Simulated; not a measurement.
# Be5Fe: parallel and opposed starts

Does Be5Fe prefer parallel or opposed moments?

Calculated with an electronic-structure code; LDA; plane-wave spin-polarised DFT, collinear, default PAW files, self-consistent single point.

In doubt: warnings of the run leave room for a lower electronic state (steps 3, 4), so energies may not be the lowest and differences between runs may mislead.

## Step 1: Set-up

Symmetry: F-43m, No. 216, cubic system. The conventional cell has a = 5.839 Å, b = 5.839 Å, c = 5.839 Å, α = 90.00°, β = 90.00°, γ = 90.00°. Be has 9 Be at 2.05 to 2.42 Å and 3 Fe at 2.42 Å nearest. Nearest to Be lie 12 Be at 2.42 Å and 4 Fe at 2.53 Å. Nearest to Fe lie 16 Be at 2.42 to 2.53 Å. Farther neighbours are not listed.

## Step 2: Run 1 (ferro +)

A self-consistent run from these starting moments shows which magnetic state they lead to.

All moments start parallel, the simplest order.

input.yaml

```yaml
crystal:
  lattice:
    - [0.0, 2.9193054303, 2.9193054303]
    - [2.9193054303, 0.0, 2.9193054303]
    - [2.9193054303, 2.9193054303, 0.0]
  atoms:
    - { symbol: Be, position: [0.87575571, 0.87575571, 0.87575571] }
    - { symbol: Be, position: [0.87575571, 0.87575571, 0.37273286] }
    - { symbol: Be, position: [0.87575571, 0.37273286, 0.87575571] }
    - { symbol: Be, position: [0.37273286, 0.87575571, 0.87575571] }
    - { symbol: Be, position: [0.5, 0.5, 0.5] }
    - { symbol: Fe, position: [0.25, 0.25, 0.25], spin: 2.8 }
magnetization:
  spin_polarized: true
kpoints:
  mp_grid: { grid: [10, 10, 10] }
hamiltonian:
  xc: lda
scf:
  occupations: { method: fermi_dirac, width: 0.1 }
checkpoint:
  write: ground.run
  compress: false
  write_wavefunctions: false
  write_every: 100000
```

On the command line:

```sh
$ dft run input.yaml --threads 4 --pin off --max-ram 8192MiB --backend cpu --events-out ev --progress --plain --runs-dir out
```

Numbers of over 12 decimals in the logs are rounded to 6 here.

The log of the run:

```text
Engine: dft, x86_64-unknown-linux-gnu
Pseudopotentials: kind: paw
Pseudopotential: Be, paw, valence charge 2, recommended cutoff 420 eV (normal), Be.paw
Pseudopotential: Fe, paw, valence charge 16, recommended cutoff 420 eV (normal), Fe.paw
Functional definition: SPW92
  exchange = slater_x
  correlation = pw_c
Crystal: 6 atoms, lattice volume = 49.759 Å³
Basis set: ecut = 420 eV, 941 PW (Γ)
Bands: 21, of which v1, the nominal top of the filled ones, is band 13 counted from 1 (12 counted from 0)
Symmetry: 24 space group operations
Space group: F-43m (ITA 216), of the structure as read, at distance tolerance 3.7e-5 Å
Magnetic group: BNS 216.74 (UNI 1576), of the structure as read, at distance tolerance 3.7e-5 Å
k-points: 47 of 1000 (time reversal used)
Non-local potential: Be, projectors of the file, l = 0: 2, l = 1: 2, l = 2: 1
Non-local potential: Fe, projectors of the file, l = 0: 3, l = 1: 2, l = 2: 3, l = 3: 1
PAW form: soft (Blöchl's): semilocal exchange-correlation on the pseudo side does not see the compensation charge
PAW frozen core: Be, regenerated for the run's functional, and the local potential with it (the file was generated under x = pbe(κ = 0.804, μ = 0.219515), c = pbe(β = 0.066725))
PAW frozen core: Fe, regenerated for the run's functional, and the local potential with it (the file was generated under x = pbe(κ = 0.804, μ = 0.219515), c = pbe(β = 0.066725))
PAW one-centre angular grid: Be, 110 points (default); XC on 64 Gauss nodes
PAW one-centre angular grid: Fe, 590 points (default); XC on 64 Gauss nodes
Initial density: superposition of atomic densities (chi_scale 0.1, normalization cell)
Starting moments: Σ|m| = 2.8 μB on 1 of 6 sites
Initial wavefunctions: pseudopotential atomic-orbital guess
Functional: x = slater, c = lda
SCF iter   1: F=—  HF=-4863.353662 eV  |F-HF|=—  |Δ(HF+E_count)|=         —  Δρ=1.14e-1 (↑1.14e-1 ↓2.15e-2)  dr2=7.66e0  dr2_m=1.34e0  M=1.805 μB ∫|m|=1.941 μB  β_m=0.30  ethr=3.10e-3  ⟨swp⟩=5.1  Hψ=9490  notcnv=0
Mixer restart at iter 1: flushing history
preconditioner: auto → Kerker (q_TF=auto, 2.449 Å⁻¹)  [metal: Δε(μ)=0.028 eV  Ē_g=8.599 eV  σ=0.100 eV  W_gap=0.07  n_scr=14 (ndim 8)  ℏωp=22.3 eV  f_vac=0.000  D(μ)=3.09/eV (n_scr^D=26)]
spin=Collinear: Kerker preconditioning applied to the charge; magnetization (m = ρ↑ − ρ↓) channel mixes plain (no charge-response kernel on spin).
SCF iter   2: F=—  HF=-4861.194633 eV  |F-HF|=—  |Δ(HF+E_count)|=    2.16e0  Δρ=3.91e-2 (↑3.91e-2 ↓3.09e-2)  dr2=8.00e-1  dr2_m=4.84e-1  M=1.776 μB ∫|m|=1.956 μB  β_m=0.36  ethr=3.10e-3  ⟨swp⟩=2.0  Hψ=4470  notcnv=0  defer=142
SCF iter   3: F=—  HF=-4861.240798 eV  |F-HF|=—  |Δ(HF+E_count)|=   4.62e-2  Δρ=2.97e-2 (↑2.34e-2 ↓2.97e-2)  dr2=2.71e-1  dr2_m=2.93e-1  M=1.668 μB ∫|m|=1.820 μB  β_m=0.57  ethr=3.08e-3  ⟨swp⟩=2.0  Hψ=3223  notcnv=0  defer=141
SCF iter   4: F=—  HF=-4861.731450 eV  |F-HF|=—  |Δ(HF+E_count)|=   4.91e-1  Δρ=2.32e-2 (↑5.10e-3 ↓2.32e-2)  dr2=2.60e-1  dr2_m=8.49e-2  M=1.359 μB ∫|m|=1.453 μB  β_m=0.62  ethr=1.04e-3  ⟨swp⟩=2.4  Hψ=3581  notcnv=0  defer=141
SCF iter   5: F=—  HF=-4861.684332 eV  |F-HF|=—  |Δ(HF+E_count)|=   4.71e-2  Δρ=1.87e-2 (↑1.21e-2 ↓1.87e-2)  dr2=3.75e-1  dr2_m=5.62e-3  M=1.189 μB ∫|m|=1.244 μB  β_m=0.79  ethr=1.00e-3  ⟨swp⟩=2.9  Hψ=4198  notcnv=0  defer=141
SCF iter   6: F=—  HF=-4861.722376 eV  |F-HF|=—  |Δ(HF+E_count)|=   3.80e-2  Δρ=7.45e-3 (↑5.11e-3 ↓7.45e-3)  dr2=6.22e-2  dr2_m=7.56e-4  M=1.253 μB ∫|m|=1.320 μB  β_m=0.90  ethr=1.00e-3  ⟨swp⟩=2.3  Hψ=3356  notcnv=0  defer=141
SCF iter   7: F=—  HF=-4861.731713 eV  |F-HF|=—  |Δ(HF+E_count)|=   9.34e-3  Δρ=1.89e-3 (↑1.57e-3 ↓1.89e-3)  dr2=4.97e-3  dr2_m=1.71e-5  M=1.287 μB ∫|m|=1.360 μB  β_m=0.95  ethr=2.39e-4  ⟨swp⟩=2.1  Hψ=2903  notcnv=0  defer=141
SCF iter   8: F=—  HF=-4861.732306 eV  |F-HF|=—  |Δ(HF+E_count)|=   5.93e-4  Δρ=2.98e-4 (↑2.98e-4 ↓2.72e-4)  dr2=1.51e-4  dr2_m=2.63e-7  M=1.297 μB ∫|m|=1.371 μB  β_m=0.90  ethr=1.91e-5  ⟨swp⟩=2.2  Hψ=2474  notcnv=0  defer=141
SCF iter   9: F=—  HF=-4861.732316 eV  |F-HF|=—  |Δ(HF+E_count)|=   9.67e-6  Δρ=5.94e-5 (↑2.73e-5 ↓5.94e-5)  dr2=5.88e-7  dr2_m=8.24e-7  M=1.298 μB ∫|m|=1.372 μB  β_m=0.95  ethr=5.80e-7  ⟨swp⟩=2.5  Hψ=2954  notcnv=0  defer=141
SCF iter  10: F=—  HF=-4861.732316 eV  |F-HF|=—  |Δ(HF+E_count)|=   6.82e-8  Δρ=1.09e-5 (↑8.57e-6 ↓1.09e-5)  dr2=1.68e-7  dr2_m=1.86e-9  M=1.298 μB ∫|m|=1.372 μB  β_m=0.89  ethr=2.26e-9  ⟨swp⟩=1.9  Hψ=2883  notcnv=0  defer=141
SCF iter  11: F=—  HF=-4861.732316 eV  |F-HF|=—  |Δ(HF+E_count)|=   2.38e-9  Δρ=3.49e-6 (↑1.02e-6 ↓3.49e-6)  dr2=3.99e-9  dr2_m=2.09e-9  M=1.298 μB ∫|m|=1.372 μB  β_m=0.94  ethr=6.45e-10  ⟨swp⟩=2.3  Hψ=2465  notcnv=0  defer=141
SCF iter  12: F=-4861.732316 eV  HF=-4861.732316 eV  |F-HF|=1.81e-8  |Δ(HF+E_count)|=   3.10e-9  Δρ=4.07e-6 (↑1.88e-6 ↓4.07e-6)  dr2=1.90e-8  dr2_m=6.04e-10  M=1.298 μB ∫|m|=1.372 μB  ethr=1.54e-11  ⟨swp⟩=1.0  Hψ=4752  notcnv=0
SCF 1 converged in 12 iterations: F = -4861.732316 eV  dr2 = 1.90e-8
  greatest PAW one-centre occupation: 1.002 electrons in one spin orbital (limit 2), on the Fe atom at site 5 (counted from 0), in its partial waves of l = 1
SCF converged after 12 iterations
Magnetization: 1.2978 μB (13.6489 up, 12.3511 down)
Absolute magnetization: 1.3732 μB (∫|ρ↑−ρ↓|, with the PAW one-centre terms)
Spin contamination: 0.0372 ħ² per cell (⟨S²⟩ above its minimum at these occupations)
Per-site moments (μB) at R_I (Å): [(0.0032823, 0.846360), (0.0032823, 0.846360), (0.0032823, 0.846360), (0.0032823, 0.846360), (0.010044, 0.999035), (1.164690, 0.997937)]
Free energy (F): -4861.732316 eV
Harris-Foulkes:  -4861.732316 eV  (|F-HF|=1.81e-8)
Internal energy: -4861.621089 eV  (E = F + TS)
E sigma→0 (E₀):  -4861.676703 eV
Entropy (-TS):   -0.111227 eV (-18.538 meV/atom)
Fermi energy:    9.540474 eV
--- Per-component energies (eV) ---
  E_band       = -290.184886
  E_kinetic    = 460.720157
  E_local      = -3199.317991  (includes V_loc(G=0)·N_el)
  E_nonlocal   = 243.781409
  E_hartree    = 1383.630959
  E_xc         = -216.920883
  E_vxc        = -257.921427  (∫ρ·V_xc dr)
  E_paw        = -1580.188096  (= ΣΔE_a)
  E_vpaw       = -304.720004  (= ΣTr[D̂ρ^β])
  E_aug_tail   = 0.000802  (compensation charges beyond the density's cutoff)
  E_ewald      = -1953.880417
  E_core_change = 0.552971  (= ΣΔE_core)
  E_smearing   = -0.111227  (= −TS)
  E_closure    = 0.000000  (closes the sum)
  Σ components = -4861.732316   (vs F -4861.732316, Δ=0.00e0)
```

The job ended after 4.1 s (4 threads of Intel Xeon at 2.60GHz (Ice Lake), shared host; peak memory 0.47 GiB).

In the SCF lines HF is the Harris–Foulkes energy and dr2 the Hartree energy of the density residual, in eV; the loop may stop once dr2 is under the threshold and the program's other checks hold. Hψ counts applications of the Hamiltonian.

Site moment by atom:

```csv
atom,site moment (μB)
Be1,0.00
Be2,0.00
Be3,0.00
Be4,0.00
Be5,0.01
Fe6,1.16
```

The run ends ferromagnetic, with moments up to 1.16 μB.

## Step 3: Order 2, typed as antiferro q=(0,1/2,1/2) +−

Wavevectors q are in fractions of the reciprocal vectors of the first cell as typed.

Now an order with opposed moments, at the same cutoff and smearing.

This order needs a doubled cell of 12 atoms.

input.yaml

```yaml
crystal:
  lattice:
    - [0.0, 2.9193054303, 2.9193054303]
    - [5.8386108606, 0.0, 5.8386108606]
    - [5.8386108606, 2.9193054303, 2.9193054303]
  atoms:
    - { symbol: Be, position: [0.87575571, 0.0, 0.87575571] }
    - { symbol: Be, position: [0.87575571, 0.5, 0.87575571] }
    - { symbol: Be, position: [0.87575571, 0.251511425, 0.37273286] }
    - { symbol: Be, position: [0.87575571, 0.751511425, 0.37273286] }
    - { symbol: Be, position: [0.87575571, 0.748488575, 0.87575571] }
    - { symbol: Be, position: [0.87575571, 0.248488575, 0.87575571] }
    - { symbol: Be, position: [0.37273286, 0.0, 0.87575571] }
    - { symbol: Be, position: [0.37273286, 0.5, 0.87575571] }
    - { symbol: Be, position: [0.5, 0.0, 0.5] }
    - { symbol: Be, position: [0.5, 0.5, 0.5] }
    - { symbol: Fe, position: [0.25, 0.0, 0.25], spin: 2.8 }
    - { symbol: Fe, position: [0.25, 0.5, 0.25], spin: -2.8 }
magnetization:
  spin_polarized: true
kpoints:
  mp_grid: { grid: [10, 5, 10] }
hamiltonian:
  xc: lda
scf:
  occupations: { method: fermi_dirac, width: 0.1 }
checkpoint:
  write: ground.run
  compress: false
  write_wavefunctions: false
  write_every: 100000
```

The log of the run:

```text
basis.fft_grid_basis auto: the FFT boxes are laid along the combinations [[1, 0, 0], [0, 1, -1], [-1, 0, 1]] of the cell's own vectors, 4.129, 4.129 and 5.839 Å long. The dense box has 30×30×40 points. Along the cell's own vectors, as sized, it would have 30×60×48, 2.40 times as many. basis.fft_grid_basis: typed keeps the cell's own vectors: state it where this run's energies or levels are differenced outside the engine with another run's, or held beside a run that keeps those vectors.
[...]
Crystal: 12 atoms, lattice volume = 99.517 Å³
Basis set: ecut = 420 eV, 1923 PW (Γ), FFT grids on a1, a2−a3, −a1+a3
Bands: 41, of which v1, the nominal top of the filled ones, is band 26 counted from 1 (25 counted from 0)
Symmetry: 8 space group operations
[...]
k-points: 63 of 500 (time reversal used)
[...]
Starting moments: Σ|m| = 5.6 μB on 2 of 12 sites
Starting magnetic order: antiferromagnet; a translation exchanges its spin sublattices: spin-degenerate at every k-point
[...]
SCF iter   1: F=—  HF=-9726.529913 eV  |F-HF|=—  |Δ(HF+E_count)|=         —  Δρ=8.10e-2 (↑8.10e-2 ↓8.10e-2)  dr2=1.50e1  dr2_m=2.67e0  M=0.000 μB ∫|m|=3.775 μB  β_m=0.30  ethr=3.10e-3  ⟨swp⟩=7.4  Hψ=14220  notcnv=0  defer=139
[...]
SCF iter  12: F=-9723.412922 eV  HF=-9723.412922 eV  |F-HF|=3.15e-9  |Δ(HF+E_count)|=   1.18e-8  Δρ=1.38e-6 (↑1.38e-6 ↓1.38e-6)  dr2=3.36e-9  dr2_m=1.95e-10  M=0.000 μB ∫|m|=2.232 μB  ethr=7.50e-11  ⟨swp⟩=1.0  Hψ=5978  notcnv=0
SCF 1 converged in 12 iterations: F = -9723.412922 eV  dr2 = 3.36e-9
[...]
Starting moments: Σ|m| = 5.6 μB on 2 of 12 sites; this step starts from the density that it was given
[...]
the translation (0, 0.5, 0) carries every atom to within crystal.symmetry.tolerance of an atom of its element with the starting moment reversed, but both spin channels are solved: the run starts from a saved state that isn't shown to keep it, or this solve from the single point that its walk made first
iter 1 solved again at ethr=6.53e-12 eV; its pass at ethr=1.92e-6 eV (dr2=3.40e-9 eV) is discarded
[...]
SCF iter   4: F=—  HF=-9723.464628 eV  |F-HF|=—  |Δ(HF+E_count)|=   1.13e-4  Δρ=3.85e-5 (↑3.85e-5 ↓1.00e-5)  dr2=3.02e-6  dr2_m=2.52e-7  M=-2.596 μB ∫|m|=2.743 μB  ethr=1.92e-6  ⟨swp⟩=1.0  Hψ=11060  notcnv=0
this SCF's setup event announced max_iter 4: a cap that the engine derives, which gives way to 188 iterations because this look along open shells stands lower than the state that it set out from. From here on the SCF can send more iterations than it announced.
SCF iter   5: F=-9723.464628 eV  HF=-9723.464628 eV  |F-HF|=3.07e-8  |Δ(HF+E_count)|=   3.37e-7  Δρ=4.19e-6 (↑1.83e-6 ↓4.19e-6)  dr2=2.71e-8  dr2_m=1.46e-9  M=-2.596 μB ∫|m|=2.743 μB  ethr=1.92e-10  ⟨swp⟩=1.9  Hψ=12574  notcnv=0
SCF iter   6: F=-9723.464628 eV  HF=-9723.464628 eV  |F-HF|=3.10e-8  |Δ(HF+E_count)|=  1.60e-10  Δρ=4.22e-6 (↑1.82e-6 ↓4.22e-6)  dr2=2.74e-8  dr2_m=1.51e-9  M=-2.596 μB ∫|m|=2.743 μB  ethr=5.21e-11  ⟨swp⟩=1.0  Hψ=14403  notcnv=0
SCF 2 converged in 6 iterations: F = -9723.464628 eV  dr2 = 2.74e-8
[...]
WARN: an SCF from ferromagnetic starting moments (0.00, 0.00, 0.00, 0.00, 0.00, 0.00, 0.00, 0.00, 0.00, 0.00, -2.80, -2.80 Bohr magnetons, atom by atom) was not made, by what the run has read of turns of its moments that order reads lower: the deck asks for what bars it, or types moments that do (magnetization.spin_polarized, in the input reference, names some of the keys), or the run goes by scf.lower_state_search: light, the default, which as a rule tries one only behind a close that has lost an order of both signs, or on which an open d or half-filled 4f shell of a PAW file has lost a moment that was set nearer to Hund's than to what is left; [rest of the remark cut]
SCF converged after 12 iterations
Magnetization: 0.0000 μB (26.0000 up, 26.0000 down)
Absolute magnetization: 2.2356 μB (∫|ρ↑−ρ↓|, with the PAW one-centre terms)
[...]
Per-site moments (μB) at R_I (Å): [(0.000726285, 0.846360), (-0.000726285, 0.846360), (0.000726285, 0.846360), (-0.000726285, 0.846360), (0.000726285, 0.846360), (-0.000726285, 0.846360), (0.000726285, 0.846360), (-0.000726285, 0.846360), (-4.3560869612981786e-17, 0.999035), (1.2662221743993896e-16, 0.999035), (0.938134, 0.997937), (-0.938134, 0.997937)]
Free energy (F): -9723.412922 eV
[...]
Internal energy: -9723.154830 eV  (E = F + TS)
E sigma→0 (E₀):  -9723.283876 eV
Entropy (-TS):   -0.258093 eV (-21.508 meV/atom)
Fermi energy:    9.514585 eV
[...]
```

The job ended after 34 s (4 threads; peak memory 1.4 GiB).

Site moment by atom:

```
atom  site moment (μB)
 Be1             0.001
 Be2            -0.001
 Be3             0.001
 Be4            -0.001
 Be5             0.001
 Be6            -0.001
 Be7             0.001
 Be8            -0.001
 Be9             0.000
Be10             0.000
Fe11             0.938
Fe12            -0.938
```

The run ends antiferromagnetic, with moments up to 0.938 μB, 4.31 meV an atom above the first run in free energy.

## Step 4: Start 3: antiferro q=(0,0,1/2) +−

The density is converged from the given moments; the state reached depends on that start.

The cell is doubled to 12 atoms to hold this order.

This run holds the same structure in another cell (b 8.257 → 4.129 Å, c 7.151 → 8.257 Å, α 30.0 → 60.0°, β 54.7 → 60.0°).

input.yaml

```yaml
crystal:
  lattice:
    - [0.0, 2.9193054303, 2.9193054303]
    - [2.9193054303, 0.0, 2.9193054303]
    - [5.8386108606, 5.8386108606, 0.0]
  atoms:
    - { symbol: Be, position: [0.87575571, 0.87575571, 0.437877855] }
    - { symbol: Be, position: [0.87575571, 0.87575571, 0.937877855] }
    - { symbol: Be, position: [0.87575571, 0.87575571, 0.18636643] }
    - { symbol: Be, position: [0.87575571, 0.87575571, 0.68636643] }
    - { symbol: Be, position: [0.87575571, 0.37273286, 0.437877855] }
    - { symbol: Be, position: [0.87575571, 0.37273286, 0.937877855] }
    - { symbol: Be, position: [0.37273286, 0.87575571, 0.437877855] }
    - { symbol: Be, position: [0.37273286, 0.87575571, 0.937877855] }
    - { symbol: Be, position: [0.5, 0.5, 0.25] }
    - { symbol: Be, position: [0.5, 0.5, 0.75] }
    - { symbol: Fe, position: [0.25, 0.25, 0.125], spin: 2.8 }
    - { symbol: Fe, position: [0.25, 0.25, 0.625], spin: -2.8 }
magnetization:
  spin_polarized: true
kpoints:
  mp_grid: { grid: [10, 10, 5] }
hamiltonian:
  xc: lda
scf:
  occupations: { method: fermi_dirac, width: 0.1 }
checkpoint:
  write: ground.run
  compress: false
  write_wavefunctions: false
  write_every: 100000
```

The log of the run:

```text
[...]
Crystal: 12 atoms, lattice volume = 99.517 Å³
Basis set: ecut = 420 eV, 1919 PW (Γ)
Bands: 41, of which v1, the nominal top of the filled ones, is band 26 counted from 1 (25 counted from 0)
Symmetry: 6 space group operations
[...]
k-points: 58 of 500 (time reversal used)
[...]
Starting moments: Σ|m| = 5.6 μB on 2 of 12 sites
[...]
Free energy (F): -9723.406455 eV
[...]
Internal energy: -9723.139593 eV  (E = F + TS)
E sigma→0 (E₀):  -9723.273024 eV
Entropy (-TS):   -0.266861 eV (-22.238 meV/atom)
Fermi energy:    9.519284 eV
[...]
[key lines of the parts left out:]
SCF converged after 12 iterations
Magnetization: 0.0000 μB (26.0000 up, 26.0000 down)
```

Elapsed: 32 s, on 4 threads; peak memory 1.4 GiB; 2 min of CPU time.

Site moment by atom:

```csv
atom,site moment (μB)
Be1,0.004
Be2,-0.004
Be3,-0.018
Be4,0.018
Be5,0.004
Be6,-0.004
Be7,0.004
Be8,-0.004
Be9,-0.001
Be10,0.001
Fe11,0.903
Fe12,-0.903
```

The run ends antiferromagnetic, with moments up to 0.903 μB, 4.85 meV an atom above the first run in free energy.

## Step 5: Energies of the orders

Lowest of the starts tried; no proof of the ground state. Ranking, by row:

```
               typed order        final state  order kept  energy over the lowest (meV an atom)  energy (meV a magnetic atom)  largest moment (μB)  net moment (μB a cell)  atoms
                   ferro +      ferromagnetic         yes                                     0                             0                1.165                   1.298      6
antiferro q=(0,1/2,1/2) +-  antiferromagnetic         yes                                 4.309                         25.86                0.938                       0     12
  antiferro q=(0,0,1/2) +-  antiferromagnetic         yes                                 4.848                         29.09                0.903                       0     12
```

## Step 6: Against a Heisenberg model

Couplings from a run on the lowest state (constrained moments), the nearest shells, then any above a tenth of the largest J:

```
 pair  distance (Å)  mean J (meV)  range within the shell (meV)
Fe–Fe          4.13          1.01                             0
Fe–Fe          5.84         0.890                             0
Fe–Fe          7.15         0.354                             0
Fe–Fe          8.26         0.450                             0
Fe–Fe          9.23       -9.0e-4                             0
Fe–Fe         10.11         0.116                             0
```

With E = −Σ J e·e over ordered pairs, summed pair by pair out to 10.92 Å, the orders cost (meV a magnetic atom):

```
               typed order  self-consistent  from the couplings
                   ferro +              0.0                 0.0
antiferro q=(0,1/2,1/2) +-             25.9                27.6
  antiferro q=(0,0,1/2) +-             29.1                33.2
```

## Step 7: Results

| Item | Value |
| --- | --- |
| lowest state found | ferromagnetic (typed ferro +) |
| largest site moment in that state | 1.16 μB |
| net moment a cell in that state | 1.3 μB |
| next state | antiferromagnetic, 25.9 meV a magnetic atom higher |

**Reading.** Of the runs that finished, the ferromagnetic state from the start «ferro +» lies lowest, with moments up to 1.16 μB, 26 meV a magnetic atom below the next, an antiferromagnetic state. The couplings rank the orders as the self-consistent runs do; the largest miss is 4.13 meV, on an order at 29.1 meV. These are free energies at a smearing of 0.1 eV; extrapolated to zero width the step to the next state is 34.8 meV a magnetic atom.

What this leaves open: Only free energies at a smearing of 0.1 eV are compared; with states at the Fermi level the differences shift at zero width. Only 3 distinct end states were reached, which is no proof of the ground state: further patterns and wavevectors are not in the ranking. The cell is a computed entry of a database, at its computed volume; whether it is the phase that this substance takes at low temperature was not checked, so the results belong to this structure alone.

[Logs and program files are shortened in this print: banners, set-up blocks, solver, clock and traceback lines can be left out without a mark of their own.]

[Logs are printed without paths, hosts, clocks, repeated set-up lines and the standing remarks that a program may print on its own settings, such as how far it seeks lower states.]

[Hosts, paths, dates, database ids (printed as entryN), source tags and the programs' standing remarks are cut or masked in the printed files.]

[Where a cell is said to come from a database of computed structures, the database is the Materials Project.]
